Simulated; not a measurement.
# TiO2: band edges, effective masses and transport, part 2 of 4

How do electrons and holes move in TiO2? Find the band edges, their curvature and the transport coefficients against doping.

DFT PBEsol, scalar-relativistic, plane waves, PAW; PAW set soft_1.

So far, gap on the ground-state mesh (eV): step 2 (a first look on a coarse mesh) 2.50.

**3. Relaxing the structure**

Gaps and masses hang on the geometry, which is therefore relaxed at this level first.

The input, input.yaml:

```yaml
crystal:
  lattice:
    - [9.459, 0.0, 0.0]
    - [0.0, 2.9585, 0.0]
    - [0.0, 0.0, 4.9022]
  atoms:
    - { symbol: Ti, position: [0.1369, 0.25, 0.93537] }
    - { symbol: Ti, position: [0.8631, 0.75, 0.06463] }
    - { symbol: Ti, position: [0.3631, 0.75, 0.43537] }
    - { symbol: Ti, position: [0.6369, 0.25, 0.56463] }
    - { symbol: O, position: [0.2663, 0.25, 0.6365] }
    - { symbol: O, position: [0.7337, 0.75, 0.3635] }
    - { symbol: O, position: [0.2337, 0.75, 0.1365] }
    - { symbol: O, position: [0.7663, 0.25, 0.8635] }
    - { symbol: O, position: [0.9724, 0.25, 0.2084] }
    - { symbol: O, position: [0.0276, 0.75, 0.7916] }
    - { symbol: O, position: [0.5276, 0.75, 0.7084] }
    - { symbol: O, position: [0.4724, 0.25, 0.2916] }
kpoints:
  mp_grid: { grid: [4, 8, 6] }
hamiltonian:
  xc: pbesol
  pseudopotentials: { kind: paw, paw: { folder: soft_1 }, xc_functional: pbe }
scf:
  occupations: { method: gaussian, width: 0.02 }
output:
  forces: true
  stress: true
  eigenvalues: true
  write_density: true
  write_potential: true
  elf: true
  volumetric_format: npy
basis:
  ecutwfc: 600.0
relax:
  adjacent_minimum: "off"
  f_tol: 0.005
  max_steps: 80
  cell: { stress_tol: 0.05 }
```

Launch:

```
> dft run input.yaml --threads 4 --pin off --max-ram 16384MiB --backend cpu --events-out ev --progress --plain --runs-dir out
```

Numbers of over 12 decimals in the logs are rounded to 6 here.

What it wrote:

```text
[...]
Crystal: 12 atoms, lattice volume = 137.185 Å³
Basis set: ecut = 600 eV, 4569 PW (Γ), exchange–correlation on 160×48×80 points (8 copies of the dense FFT grid, shifted against one another)
Bands: 60, of which v1, the nominal top of the filled ones, is band 48 counted from 1 (47 counted from 0)
Symmetry: 8 space group operations
[...]
k-points: 60 of 192
[...]
SCF iter   1: F=—  HF=-14399.642210 eV  |F-HF|=—  |Δ(HF+E_count)|=         —  Δρ=5.05e-2  dr2=4.28e0  ethr=3.10e-3  ⟨swp⟩=5.8  Hψ=12683  notcnv=0
[...]
SCF iter   9: F=-14398.818707 eV  HF=-14398.818707 eV  |F-HF|=2.74e-8  |Δ(HF+E_count)|=   3.03e-7  Δρ=4.28e-6  dr2=4.00e-8  ethr=1.04e-10  ⟨swp⟩=15.1  Hψ=24976  notcnv=0
SCF 1 converged in 9 iterations: F = -14398.818707 eV  dr2 = 4.00e-8
[...]
relax step   1: F+E_penalty+E_count = -14398.81870668 eV  Δ(F+E_penalty+E_count) = +0.000e0 eV  max|allowed force component| = 5.575e-1 eV/Å  Δτ_max = 0.0000 Å  P = -4.545 GPa  Ω = 137.185 Å³  (9 SCF iters, dr2 threshold 1.00e-7 eV, accepted)
Crystal: 12 atoms, lattice volume = 135.940 Å³
Basis set: ecut = 600 eV, 4533 PW (Γ), exchange–correlation on 160×48×80 points (8 copies of the dense FFT grid, shifted against one another)
[...]
iter 1 solved again at ethr=9.95e-6 eV; its pass at ethr=3.10e-3 eV (dr2=9.55e-3 eV) is discarded
[...]
SCF iter   7: F=-14398.871418 eV  HF=-14398.871418 eV  |F-HF|=1.19e-7  |Δ(HF+E_count)|=   3.16e-7  Δρ=1.56e-5  dr2=3.68e-7  ethr=1.25e-9  ⟨swp⟩=7.1  Hψ=24298  notcnv=0
SCF 2 converged in 7 iterations: F = -14398.871418 eV  dr2 = 3.68e-7
[...]
relax step   2: F+E_penalty+E_count = -14398.87141840 eV  Δ(F+E_penalty+E_count) = -5.271e-2 eV  max|allowed force component| = 1.806e-1 eV/Å  Δτ_max = 0.0177 Å  P = -1.507 GPa  Ω = 135.940 Å³  energy of the carried Pulay correction = +1.423e-4 eV  (7 SCF iters, dr2 threshold 1.20e-6 eV, accepted)
Crystal: 12 atoms, lattice volume = 135.320 Å³
Basis set: ecut = 600 eV, 4517 PW (Γ), exchange–correlation on 160×48×80 points (8 copies of the dense FFT grid, shifted against one another)
[...]
SCF iter   7: F=-14398.880630 eV  HF=-14398.880630 eV  |F-HF|=1.55e-7  |Δ(HF+E_count)|=   2.14e-6  Δρ=9.11e-6  dr2=1.72e-7  ethr=1.25e-9  ⟨swp⟩=10.3  Hψ=25370  notcnv=0
SCF 3 converged in 7 iterations: F = -14398.880630 eV  dr2 = 1.72e-7
relax step   3: F+E_penalty+E_count = -14398.88062996 eV  Δ(F+E_penalty+E_count) = -9.212e-3 eV  max|allowed force component| = 8.365e-2 eV/Å  Δτ_max = 0.0094 Å  P = +0.308 GPa  Ω = 135.320 Å³  energy of the carried Pulay correction = +2.137e-4 eV  (7 SCF iters, dr2 threshold 1.20e-6 eV, accepted)
[... from here on, the SCF cycles and remarks between the steps are left out ...]
relax step   4: F+E_penalty+E_count = -14398.88204753 eV  Δ(F+E_penalty+E_count) = -1.418e-3 eV  max|allowed force component| = 7.892e-2 eV/Å  Δτ_max = 0.0042 Å  P = +0.178 GPa  Ω = 135.537 Å³  energy of the carried Pulay correction = +1.886e-4 eV  (5 SCF iters, dr2 threshold 5.83e-7 eV, accepted)
relax step   5: F+E_penalty+E_count = -14398.88478431 eV  Δ(F+E_penalty+E_count) = -2.737e-3 eV  max|allowed force component| = 5.379e-2 eV/Å  Δτ_max = 0.0107 Å  P = -0.058 GPa  Ω = 135.998 Å³  energy of the carried Pulay correction = +1.357e-4 eV  (7 SCF iters, dr2 threshold 3.89e-7 eV, accepted)
relax step   6: F+E_penalty+E_count = -14398.88717091 eV  Δ(F+E_penalty+E_count) = -2.387e-3 eV  max|allowed force component| = 8.041e-2 eV/Å  Δτ_max = 0.0424 Å  P = -0.227 GPa  Ω = 135.886 Å³  energy of the carried Pulay correction = +1.485e-4 eV  (8 SCF iters, dr2 threshold 1.81e-7 eV, accepted)
relax step   7: F+E_penalty+E_count = -14398.88833999 eV  Δ(F+E_penalty+E_count) = -1.169e-3 eV  max|allowed force component| = 2.647e-2 eV/Å  Δτ_max = 0.0068 Å  P = +0.072 GPa  Ω = 135.613 Å³  energy of the carried Pulay correction = +1.798e-4 eV  (6 SCF iters, dr2 threshold 4.16e-7 eV, accepted)
relax step   8: F+E_penalty+E_count = -14398.88850762 eV  Δ(F+E_penalty+E_count) = -1.676e-4 eV  max|allowed force component| = 6.504e-3 eV/Å  Δτ_max = 0.0062 Å  P = -0.019 GPa  Ω = 135.583 Å³  energy of the carried Pulay correction = +1.833e-4 eV  (6 SCF iters, dr2 threshold 4.38e-8 eV, accepted)
relax step   9: F+E_penalty+E_count = -14398.88855090 eV  Δ(F+E_penalty+E_count) = -4.328e-5 eV  max|allowed force component| = 3.976e-3 eV/Å  Δτ_max = 0.0032 Å  P = -0.008 GPa  Ω = 135.584 Å³  energy of the carried Pulay correction = +1.833e-4 eV  (6 SCF iters, dr2 threshold 8.73e-9 eV, accepted)
relax step  10: F+E_penalty+E_count = -14398.88860977 eV  Δ(F+E_penalty+E_count) = -5.887e-5 eV  max|allowed force component| = 7.459e-3 eV/Å  Δτ_max = 0.0126 Å  P = -0.058 GPa  Ω = 135.518 Å³  energy of the carried Pulay correction = +1.908e-4 eV  (9 SCF iters, accepted)
relax step  11: F+E_penalty+E_count = -14398.88862238 eV  Δ(F+E_penalty+E_count) = -1.261e-5 eV  max|allowed force component| = 5.501e-3 eV/Å  Δτ_max = 0.0009 Å  P = +0.052 GPa  Ω = 135.448 Å³  energy of the carried Pulay correction = +1.989e-4 eV  (6 SCF iters, dr2 threshold 1.92e-8 eV, accepted)
relax step  12: F+E_penalty+E_count = -14398.88862581 eV  Δ(F+E_penalty+E_count) = -3.430e-6 eV  max|allowed force component| = 2.147e-4 eV/Å  Δτ_max = 0.0008 Å  P = -0.000 GPa  Ω = 135.483 Å³  energy of the carried Pulay correction = +1.948e-4 eV  (6 SCF iters, dr2 threshold 1.19e-8 eV, accepted)
[...]
SCF iter   6: F=-14398.888423 eV  HF=-14398.888423 eV  |F-HF|=1.82e-12  |Δ(HF+E_count)|=  8.37e-11  Δρ=8.72e-8  dr2=4.44e-12  ethr=1.00e-12  ⟨swp⟩=6.0  Hψ=15589  notcnv=0
SCF 13 converged in 6 iterations: F = -14398.888423 eV  dr2 = 4.44e-12
relax step  13: F+E_penalty+E_count = -14398.88842280 eV  Δ(F+E_penalty+E_count) = +2.030e-4 eV  max|allowed force component| = 2.046e-4 eV/Å  Δτ_max = 0.0000 Å  P = -0.000 GPa  Ω = 135.483 Å³  stress off target by 1.26e-3 GPa  SCF on the basis re-selected at this cell (its energy is not comparable with the rows above)  (6 SCF iters)
basis re-selected at this cell: Δ(F+E_penalty+E_count) = +2.030e-4 eV, ΔP = -0.000 GPa vs the last step (what re-selecting the basis moved, of the pressure what is left beyond the Pulay correction that the steps carried, after the strain that the cell walked since its last selection, with what the two solves' SCF thresholds leave and, on support functions, any second-order correction that the steps lacked; it is no m [...]
SCF converged after 6 iterations
Free energy (F): -14398.888423 eV
[...]
Internal energy: -14398.888423 eV  (E = F + TS)
E sigma→0 (E₀):  -14398.888423 eV
Fermi energy:    8.459241 eV
[...]
--- Forces (eV/Å), atoms counted from 1 ---
  atom   1  Ti     0.00001087    -0.00000000     0.00007986
  atom   2  Ti    -0.00001087     0.00000000    -0.00007986
  atom   3  Ti    -0.00001087     0.00000000     0.00007986
  atom   4  Ti     0.00001087     0.00000000    -0.00007986
  atom   5  O      0.00020463     0.00000000    -0.00010066
  atom   6  O     -0.00020463    -0.00000000     0.00010066
  atom   7  O     -0.00020463     0.00000000    -0.00010066
  atom   8  O      0.00020463    -0.00000000     0.00010066
  atom   9  O     -0.00019333    -0.00000000    -0.00010001
  atom  10  O      0.00019333     0.00000000     0.00010001
  atom  11  O      0.00019333    -0.00000000    -0.00010001
  atom  12  O     -0.00019333     0.00000000     0.00010001
  max |Σ_I F_I| component: 1.36e-20 eV/Å
--- Stress (GPa, compression-positive) ---
       -0.001110       0.000000      -0.000000
        0.000000       0.001104       0.000000
       -0.000000       0.000000      -0.001258
  P = ⅓ Tr σ = -0.0004 GPa (-0.004 kbar)
--- Band table (eV; the first three rows and the last of 60) ---
  k-point 0: bands = [... 44 lower, 6.5734, 6.9827, 7.0851, 7.1733, 9.8915, 10.0011, 10.1928, 10.3402, ... 8 higher]
  k-point 1: bands = [... 44 lower, 6.5500, 6.8238, 6.9412, 7.0355, 9.9390, 10.0541, 10.2225, 10.3856, ... 8 higher]
  k-point 2: bands = [... 44 lower, 6.3484, 6.4925, 6.6670, 6.7993, 10.0469, 10.2001, 10.2610, 10.2753, ... 8 higher]
  k-point 59: bands = [... 44 lower, 6.4273, 6.4273, 6.4273, 6.4273, 10.2623, 10.2623, 10.2623, 10.2623, ... 8 higher]
--- Relaxed structure (12 steps of the walk, 12 accepted, 1 SCFs on fresh bases) ---
  F+E_penalty+E_count = -14398.88842280 eV   max|allowed force component| = 2.046e-4 eV/Å   (the final SCF, on the basis selected at the relaxed cell)
  cell:  # Å, volume = 135.4833 Å³
    - [9.388742, 0, 0]
    - [0, 2.945459, 0]
    - [0, 0, 4.899203]
  atoms:
    - { symbol: Ti, position: [0.136835, 0.250000, 0.922866] }
    - { symbol: Ti, position: [0.863165, 0.750000, 0.077134] }
    - { symbol: Ti, position: [0.363165, 0.750000, 0.422866] }
    - { symbol: Ti, position: [0.636835, 0.250000, 0.577134] }
    - { symbol: O, position: [0.266204, 0.250000, 0.631032] }
    - { symbol: O, position: [0.733796, 0.750000, 0.368968] }
    - { symbol: O, position: [0.233796, 0.750000, 0.131032] }
    - { symbol: O, position: [0.766204, 0.250000, 0.868968] }
    - { symbol: O, position: [0.972092, 0.250000, 0.205492] }
    - { symbol: O, position: [0.027908, 0.750000, 0.794508] }
    - { symbol: O, position: [0.527908, 0.750000, 0.705492] }
    - { symbol: O, position: [0.472092, 0.250000, 0.294508] }
```

It took 3.5 min on 4 threads of Arm Neoverse V2, shared host; peak memory 1 GiB; 14 min of CPU time.

The steps of the relaxation:

| step | energy less that of the first step (eV) | largest force component (eV/Å) | pressure (GPa) | volume (Å³) |
| --- | --- | --- | --- | --- |
| 1 | 0.0000 | 0.5575 | -4.55 | 137.19 |
| 2 | -0.0527 | 0.1806 | -1.51 | 135.94 |
| 3 | -0.0619 | 0.0837 | 0.31 | 135.32 |
| 4 | -0.0633 | 0.0789 | 0.18 | 135.54 |
| 5 | -0.0661 | 0.0538 | -0.06 | 136.00 |
| 6 | -0.0685 | 0.0804 | -0.23 | 135.89 |
| 7 | -0.0696 | 0.0265 | 0.07 | 135.61 |
| 8 | -0.0698 | 0.0065 | -0.02 | 135.58 |
| 9 | -0.0698 | 0.0040 | -0.01 | 135.58 |
| 10 | -0.0699 | 0.0075 | -0.06 | 135.52 |
| 11 | -0.0699 | 0.0055 | 0.05 | 135.45 |
| 12 | -0.0699 | 0.0002 | 0.00 | 135.48 |
| 13* | -0.0697 | 0.0002 | 0.00 | 135.48 |

Relaxation steps marked * repeat the geometry before them on a plane-wave basis chosen anew for their cell, so energy and pressure can jump there.

Forces are held to the 8 operations that the run works with; a distortion that breaks them can't arise in this run.

| conventional cell, symmetrised | before | after | change |
| --- | --- | --- | --- |
| a (Å) | 9.459 | 9.389 | -0.7 % |
| b (Å) | 2.958 | 2.945 | -0.4 % |
| c (Å) | 4.902 | 4.899 | -0.1 % |
| volume (Å³/atom) | 11.43 | 11.29 | -1.2 % |

The atoms that moved most (Å, as changes of fractional coordinates times the final cell):

| atom | dx | dy | dz | length |
| --- | --- | --- | --- | --- |
| Ti4 | -0.001 | 0.000 | 0.061 | 0.061 |
| Ti3 | 0.001 | 0.000 | -0.061 | 0.061 |
| Ti2 | 0.001 | 0.000 | 0.061 | 0.061 |
| Ti1 | -0.001 | 0.000 | -0.061 | 0.061 |
| O7 | 0.001 | 0.000 | -0.027 | 0.027 |
| O6 | 0.001 | 0.000 | 0.027 | 0.027 |
| O5 | -0.001 | 0.000 | -0.027 | 0.027 |
| O8 | -0.001 | 0.000 | 0.027 | 0.027 |

Final coordinates:

```cif
data_structure
_symmetry_space_group_name_H-M 'P 1'
_symmetry_Int_Tables_number 1
_cell_length_a 9.3887
_cell_length_b 2.9455
_cell_length_c 4.8992
_cell_angle_alpha 90.000
_cell_angle_beta 90.000
_cell_angle_gamma 90.000
_cell_volume 135.48
loop_
_atom_site_label
_atom_site_type_symbol
_atom_site_fract_x
_atom_site_fract_y
_atom_site_fract_z
_atom_site_occupancy
Ti1 Ti 0.13684 0.25000 0.92287 1
Ti2 Ti 0.86316 0.75000 0.07713 1
Ti3 Ti 0.36316 0.75000 0.42287 1
Ti4 Ti 0.63684 0.25000 0.57713 1
O5 O 0.26620 0.25000 0.63103 1
O6 O 0.73380 0.75000 0.36897 1
O7 O 0.23380 0.75000 0.13103 1
O8 O 0.76620 0.25000 0.86897 1
O9 O 0.97209 0.25000 0.20549 1
O10 O 0.02791 0.75000 0.79451 1
O11 O 0.52791 0.75000 0.70549 1
O12 O 0.47209 0.25000 0.29451 1
```

Numbers from this step:

```yaml
free_energy: -14398.8884 eV
pressure: -4.22e-4 GPa
energy_per_atom: -1199.9074 eV
volume_per_atom: 11.29 Å³/atom
cbm_k: 0, 0.25, 0
gap_on_the_ground_state_mesh: 2.572 eV
direct_gap_on_the_ground_state_mesh: 2.718 eV
```

Valence density in the ac plane at fractional y = 0.250, with atoms of Ti and O within 0.2 Å of it. It is the smooth field of the valence electrons, not physical close to the nuclei.

Values in units of 1e0 e/Å³, 7 rows by 16 columns, each cell a mean:
```
0.3 4.5 9.3 2.4 0.2 0.1 0.0 0.0 0.0 0.0 0.2 2.2 5.6 1.6 0.2 0.1
0.1 0.8 1.9 1.3 1.8 0.6 0.1 0.0 0.1 0.4 0.9 1.5 3.0 0.9 0.1 0.1
0.0 0.1 0.2 2.4 6.2 1.8 0.2 0.1 0.3 3.9 8.2 2.2 0.3 0.1 0.0 0.0
0.1 0.0 0.1 0.6 1.3 0.6 0.3 0.7 0.6 2.5 5.0 1.3 0.1 0.0 0.0 0.1
0.9 0.1 0.0 0.1 0.1 0.2 1.2 5.2 2.9 0.4 0.2 0.1 0.1 0.1 0.4 1.7
3.1 0.3 0.1 0.1 0.1 0.1 0.7 2.8 1.6 0.2 0.0 0.1 0.1 0.2 1.3 6.0
0.9 1.6 3.0 0.8 0.1 0.0 0.1 0.1 0.1 0.0 0.1 0.3 0.7 0.4 0.5 1.2
```
Columns run along a (9.4 Å), rows up along c (4.9 Å). Atoms in or near the plane, at fractional coordinates: Ti at (0.14, 0.92), Ti at (0.64, 0.58), O at (0.27, 0.63), O at (0.77, 0.87), O at (0.97, 0.21), O at (0.47, 0.29).

ELF in the ac plane at fractional y = 0.250, with atoms of Ti and O within 0.2 Å of it. It is the smooth field of the valence electrons, not physical close to the nuclei.

Ten even steps from '0' (0.01) to '9' (0.83), each cell a mean:
```
03878710000000001699896111
02888623310000001697598200
00365369850000001379897200
00013898972000046536985100
00016975982000288862331000
00016988961111387871000000
10003799622564268840000012
74000244226889523210000368
98300000138858930000002799
99500000049879950000004896
89400000027999830000014885
95232000003687400024422699
42798500000111000379962256
```
Columns run along a (9.4 Å), rows up along c (4.9 Å). Atoms in or near the plane, at fractional coordinates: Ti at (0.14, 0.92), Ti at (0.64, 0.58), O at (0.27, 0.63), O at (0.77, 0.87), O at (0.97, 0.21), O at (0.47, 0.29).

Electrostatic potential energy in the ac plane at fractional y = 0.250, with atoms of Ti and O within 0.2 Å of it. With pseudopotentials it is smooth inside the atoms' cores, unlike the true potential.

Values in eV, 7 rows by 16 columns, each cell a mean:
```
  1 -30 -35 -22   7  13  15  15  14  13  12 -10 -31  -6  11  11
  8  -8 -16  -8  -7   8  14  13  10  -1  -8  -8 -16   4  13  13
 14  11  10 -13 -33  -7  11  11   2 -28 -34 -20   7  13  15  14
 15  15  14   8  -2   6   8   5   2 -20 -30 -14   8  13  14  15
  4  14  14  13  11   9  -2 -30 -17   6   3   8  12  13  10  -5
-19   9   8  10  12  12   6 -14  -3  13  13  13  11  10  -3 -32
  0 -14 -24  -8   9  13  14  14  15  15  14  12   6   8   7  -2
```
Columns run along a (9.4 Å; values clipped at the 3rd and 97th percentile), rows up along c (4.9 Å). Atoms in or near the plane, at fractional coordinates: Ti at (0.14, 0.92), Ti at (0.64, 0.58), O at (0.27, 0.63), O at (0.77, 0.87), O at (0.97, 0.21), O at (0.47, 0.29).

**4. Tight relaxation**

The runs that follow take small differences, which need a base closer to rest than an ordinary relaxation gives.

The input, input.yaml:

```yaml
crystal:
  lattice:
    - [9.3887422199, 0.0, 0.0]
    - [0.0, 2.9454593365, 0.0]
    - [0.0, 0.0, 4.8992027628]
  atoms:
    - { symbol: Ti, position: [0.1368354903, 0.25, 0.9228663358] }
    - { symbol: Ti, position: [0.8631645097, 0.75, 0.0771336642] }
    - { symbol: Ti, position: [0.3631645097, 0.75, 0.4228663358] }
    - { symbol: Ti, position: [0.6368354903, 0.25, 0.5771336642] }
    - { symbol: O, position: [0.2662035836, 0.25, 0.6310322709] }
    - { symbol: O, position: [0.7337964164, 0.75, 0.3689677291] }
    - { symbol: O, position: [0.2337964164, 0.75, 0.1310322709] }
    - { symbol: O, position: [0.7662035836, 0.25, 0.8689677291] }
    - { symbol: O, position: [0.9720921057, 0.25, 0.2054918388] }
    - { symbol: O, position: [0.0279078943, 0.75, 0.7945081612] }
    - { symbol: O, position: [0.5279078943, 0.75, 0.7054918388] }
    - { symbol: O, position: [0.4720921057, 0.25, 0.2945081612] }
kpoints:
  mp_grid: { grid: [4, 8, 6] }
hamiltonian:
  xc: pbesol
  pseudopotentials: { kind: paw, paw: { folder: soft_1 }, xc_functional: pbe }
scf:
  occupations: { method: fixed }
output:
  forces: true
  stress: true
  eigenvalues: true
basis:
  ecutwfc: 600.0
relax:
  adjacent_minimum: "off"
  f_tol: 0.001
  max_steps: 60
  cell: { stress_tol: 0.01 }
```

What it wrote:

```text
[...]
Crystal: 12 atoms, lattice volume = 135.483 Å³
Basis set: ecut = 600 eV, 4533 PW (Γ), exchange–correlation on 160×48×80 points (8 copies of the dense FFT grid, shifted against one another)
Bands: 60, of which v1, the nominal top of the filled ones, is band 48 counted from 1 (47 counted from 0)
Symmetry: 8 space group operations
[...]
k-points: 60 of 192
[...]
- { symbol: O, position: [0.733796, 0.75, 0.3689677291] }
    - { symbol: O, position: [0.233796, 0.75, 0.1310322709] }
    - { symbol: O, position: [0.766204, 0.250000, 0.868968] }
    - { symbol: O, position: [0.9720921057, 0.250000, 0.2054918388] }
    - { symbol: O, position: [0.027908, 0.75, 0.7945081612] }
    - { symbol: O, position: [0.5279078943, 0.75, 0.7054918388] }
    - { symbol: O, position: [0.4720921057, 0.250000, 0.2945081612] }
[key lines of the parts left out:]
SCF converged after 9 iterations
Free energy (F): -14398.888423 eV
Fermi energy:    7.173340 eV
P = ⅓ Tr σ = -0.0004 GPa (-0.004 kbar)
```

Elapsed: 35 s, on 4 threads; peak memory 1 GiB; 2.3 min of CPU time.

Little changed from the start: no atom moved by 0.005 Å and no cell edge by 0.1 %.

Numbers from this step:

* pressure: -4.21e-4 GPa

(Part 2 of 4 ends here.)

[Launcher and loader lines and one remark on files are left out of these logs.]

[Logs are printed without paths, hosts, clocks, repeated set-up lines and the standing remarks that a program may print on its own settings, such as how far it seeks lower states.]

[Hosts, paths, dates, database ids (printed as entryN), source tags and the programs' standing remarks are cut or masked in the printed files.]
